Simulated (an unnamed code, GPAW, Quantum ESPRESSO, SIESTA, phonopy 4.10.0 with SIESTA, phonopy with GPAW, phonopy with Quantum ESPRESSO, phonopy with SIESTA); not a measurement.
# Sn (Fd-3m): bases and programs for finite displacements, part 3 of 3

Wanted: supercells of Sn (Fd-3m) of one size, with several sources of forces.

Quantum ESPRESSO 7.5; DFT PBE, plane waves, GBRV ultrasoft pseudopotentials (first level; the others are named where they enter).

So far. Step 9 (Side by side: Quantum ESPRESSO PBE GBRV ultrasoft 40 …): The largest difference on the solved modes is 7.3 cm⁻¹, 4.1 % of the first level's highest frequency, between 174 and 167 cm⁻¹ as paired by rank.

The database entry behind the starting cell differs from later determinations by our own check (about 0.3 % short, nanocrystals), so it need not match the best structure at ambient conditions.

## (12) Force constants by phonopy, SIESTA PBE SZ (own cell) (continued)

Level of this step: DFT PBE, numerical atomic orbitals (SZ), PseudoDojo norm-conserving pseudopotentials converted to PSML (phonopy 4.10.0 with SIESTA).

Frequencies (cm⁻¹) at each irreducible wavevector; negative means imaginary. Frequencies by wavevector:

| q (fractions) | star | mode 1 | mode 2 | mode 3 | mode 4 | mode 5 | mode 6 |
| --- | --- | --- | --- | --- | --- | --- | --- |
| 0 0 0 | 1 | 0 | 0 | 0 | 183.2 | 183.2 | 183.2 |
| -0.5 0 0 | 4 | 31.71 | 31.71 | 127.4 | 156.2 | 186.7 | 186.7 |
| -0.5 -0.5 0 | 3 | 36.43 | 36.43 | 146.9 | 146.9 | 182.3 | 182.3 |

The highest mode goes from 179 cm⁻¹ in the first level to 187 cm⁻¹, in a cell 8.2 % larger.

## (13) Side by side: Quantum ESPRESSO PBE GBRV ultrasoft 40 (own cell) and SIESTA PBE SZ (own cell)

Modes are paired by rank here, not by symmetry.

Numbers from this step:

```
root-mean-square difference             : 4.74 cm⁻¹
largest difference                      : 8.18 cm⁻¹
root-mean-square difference on the path : 4.4 cm⁻¹
largest difference on the path          : 8.2 cm⁻¹
```

The 12 of 15 modes that differ most. Frequencies side by side:

| q (reciprocal lattice) | mode | Quantum ESPRESSO PBE GBRV ultrasoft 40 (own cell) (cm⁻¹) | SIESTA PBE SZ (own cell) (cm⁻¹) |
| --- | --- | --- | --- |
| 0 0 0 | 4 | 178.6 | 183.2 |
| 0 0 0 | 5 | 178.6 | 183.2 |
| 0 0 0 | 6 | 178.6 | 183.2 |
| -0.5 0 0 | 4 | 152.3 | 156.2 |
| -0.5 0 0 | 5 | 179.4 | 186.7 |
| -0.5 0 0 | 6 | 179.4 | 186.7 |
| -0.5 -0.5 0 | 1 | 34.15 | 36.43 |
| -0.5 -0.5 0 | 2 | 34.15 | 36.43 |
| -0.5 -0.5 0 | 3 | 145.4 | 146.9 |
| -0.5 -0.5 0 | 4 | 145.4 | 146.9 |
| -0.5 -0.5 0 | 5 | 174.1 | 182.3 |
| -0.5 -0.5 0 | 6 | 174.1 | 182.3 |

Lines: Quantum ESPRESSO PBE GBRV ultrasoft 40 (own cell). The phonon branches at the labelled points (cm⁻¹):

| point | branch 1 | branch 2 | branch 3 | branch 4 | branch 5 | branch 6 |
| --- | --- | --- | --- | --- | --- | --- |
| Γ | 0 | 0 | 0 | 179 | 179 | 179 |
| halfway | 23 | 23 | 83 | 175 | 177 | 177 |
| X | 34 | 34 | 145 | 145 | 174 | 174 |
| halfway | 34 | 47 | 142 | 144 | 175 | 175 |
| U | 34 | 64 | 132 | 143 | 176 | 178 |
| K | 34 | 64 | 132 | 143 | 176 | 178 |
| halfway | 26 | 41 | 82 | 170 | 179 | 179 |
| Γ | 0 | 0 | 0 | 179 | 179 | 179 |
| halfway | 21 | 21 | 74 | 173 | 179 | 179 |
| L | 31 | 31 | 126 | 152 | 179 | 179 |
| halfway | 35 | 58 | 123 | 149 | 178 | 179 |
| W | 56 | 56 | 136 | 136 | 177 | 177 |
| halfway | 46 | 46 | 141 | 141 | 176 | 176 |
| X | 34 | 34 | 145 | 145 | 174 | 174 |

The same for SIESTA PBE SZ (own cell):

| point | branch 1 | branch 2 | branch 3 | branch 4 | branch 5 | branch 6 |
| --- | --- | --- | --- | --- | --- | --- |
| Γ | 0 | 0 | 0 | 183 | 183 | 183 |
| X | 36 | 36 | 147 | 147 | 182 | 182 |
| U | 36 | 64 | 136 | 147 | 184 | 184 |
| K | 36 | 64 | 136 | 147 | 184 | 184 |
| Γ | 0 | 0 | 0 | 183 | 183 | 183 |
| L | 32 | 32 | 127 | 156 | 187 | 187 |
| W | 56 | 56 | 140 | 140 | 184 | 184 |
| X | 36 | 36 | 147 | 147 | 182 | 182 |

The first set of phonon branches as a text plot (rows in cm⁻¹):

```
    183 |                      ****         **********
    175 |************************************        ************
    167 |        **            **            **
    159 |          *          *                **
    152 |           *       **                   ******
    144 |            *******                           ***    ***
    136 |           *   **                                ****
    128 |          *      **                      ***  ***
    121 |         *         *                    *   **
    113 |                    *                  *
    105 |        *            *                *
     97 |       *                             *
     89 |                      *
     82 |      *                *            *
     74 |                        *          *
     66 |     *           ****                         **
     58 |    *           *    *   *        *          *  ***
     51 |               *      *          *          *   *  **
     43 |   *          *        *  *                *  **     *
     35 |          ***********   *       *        *****        **
     27 |  *    ***           *** * **       *******
     19 |    ***                 ***       **
     12 | ***                      **** ***
      4 |**                           ***
         Γ           X   K             Γ         L        W     X
```

Differences on the mesh leave out the acoustic modes at Γ and count each listed wavevector once.

The largest difference on the solved modes is 8.2 cm⁻¹, 4.6 % of the first level's highest frequency, between 174 and 182 cm⁻¹ as paired by rank.

## (14) The ladder

Results are set side by side.

No LO-TO term in any row. Ladder, by row:

| level | volume (Å³/atom) | highest (cm⁻¹) | mean of the real modes (cm⁻¹) | deepest imaginary point, path included (cm⁻¹; 0: none) | zero-point energy (eV/cell) | supercell |
| --- | --- | --- | --- | --- | --- | --- |
| Quantum ESPRESSO PBE GBRV ultrasoft 40 (own cell) | 35.77 | 179.4 | 116.7 | 0 | 0.0434 | 2x2x2 |
| GPAW PBE 600 (own cell) | 36.64 | 172.8 | 113.5 | 0 | 0.04223 | 2x2x2 |
| SIESTA PBE SZ (own cell) | 38.69 | 186.7 | 120.2 | 0 | 0.0447 | 2x2x2 |

The highest mode spans 172.8 to 186.7 cm⁻¹ over the rows.

## (15) Outcome

| Quantity | Value |
| --- | --- |
| space group after relaxation | Fd-3m |
| highest optical zone-centre mode (no LO-TO term) (first level) | 178.6 cm⁻¹ |
| lowest mode on the q mesh (acoustic ones at the zone centre apart) (first level) | 30.6 cm⁻¹ |
| zero-point energy per atom (first level) | 21.7 meV |
| heat capacity at 300 K (first level) | 24.1 J/(mol atoms K) |
| highest frequency, Quantum ESPRESSO PBE GBRV ultrasoft 40 (own cell) | 179.4 cm⁻¹ |
| highest frequency, GPAW PBE 600 (own cell) | 172.8 cm⁻¹ |
| highest frequency, SIESTA PBE SZ (own cell) | 186.7 cm⁻¹ |

In words: Each in its own relaxed cell, SIESTA PBE SZ misses Quantum ESPRESSO PBE GBRV ultrasoft 40 by 2.6 %, and GPAW PBE 600, the farthest, misses it by 3.0 % of its highest frequency (root mean square). With Quantum ESPRESSO PBE, Sn is stable on the wavevectors solved, and its spectrum reaches 179 cm⁻¹. GPAW PBE 600 (own cell) and SIESTA PBE SZ (own cell) stand 5.4 % apart by the same measure. The cell of SIESTA PBE SZ differs by 8.2 % in volume, so its closeness in frequency holds a cancellation. Where modes are paired by rank, a crossing of modes can hide larger changes than these shares show. These are harmonic frequencies at zero temperature: anharmonic shifts and linewidths and thermal expansion are left out. In a metal the frequencies hang on the k mesh and the smearing, most of all near Kohn anomalies. The electrons are smeared by 0.1 eV in the forces, which acts like an electron temperature; in a metal or semimetal, modes can move by several per cent with it and with the k mesh.

Wall times in the study that this comes from, which may hold more runs than are used here (PBE, Sn), on shared hosts:

| program | run | atoms | k-mesh | cutoff | basis | supercell | hardware | wall time |
| --- | --- | --- | --- | --- | --- | --- | --- | --- |
| unnamed code | SCF | 2 | 6×6×6 | 420 eV | – | – | 8 threads of Arm Neoverse V1 | 1.8 s |

[Host names and launcher messages were left out of these logs when they were recorded.]

[Logs are printed without paths, hosts, clocks, repeated set-up lines and the standing remarks that a program may print on its own settings, such as how far it seeks lower states.]

[Hosts, paths, dates, database ids (printed as entryN), source tags and the programs' standing remarks are cut or masked in the printed files.]
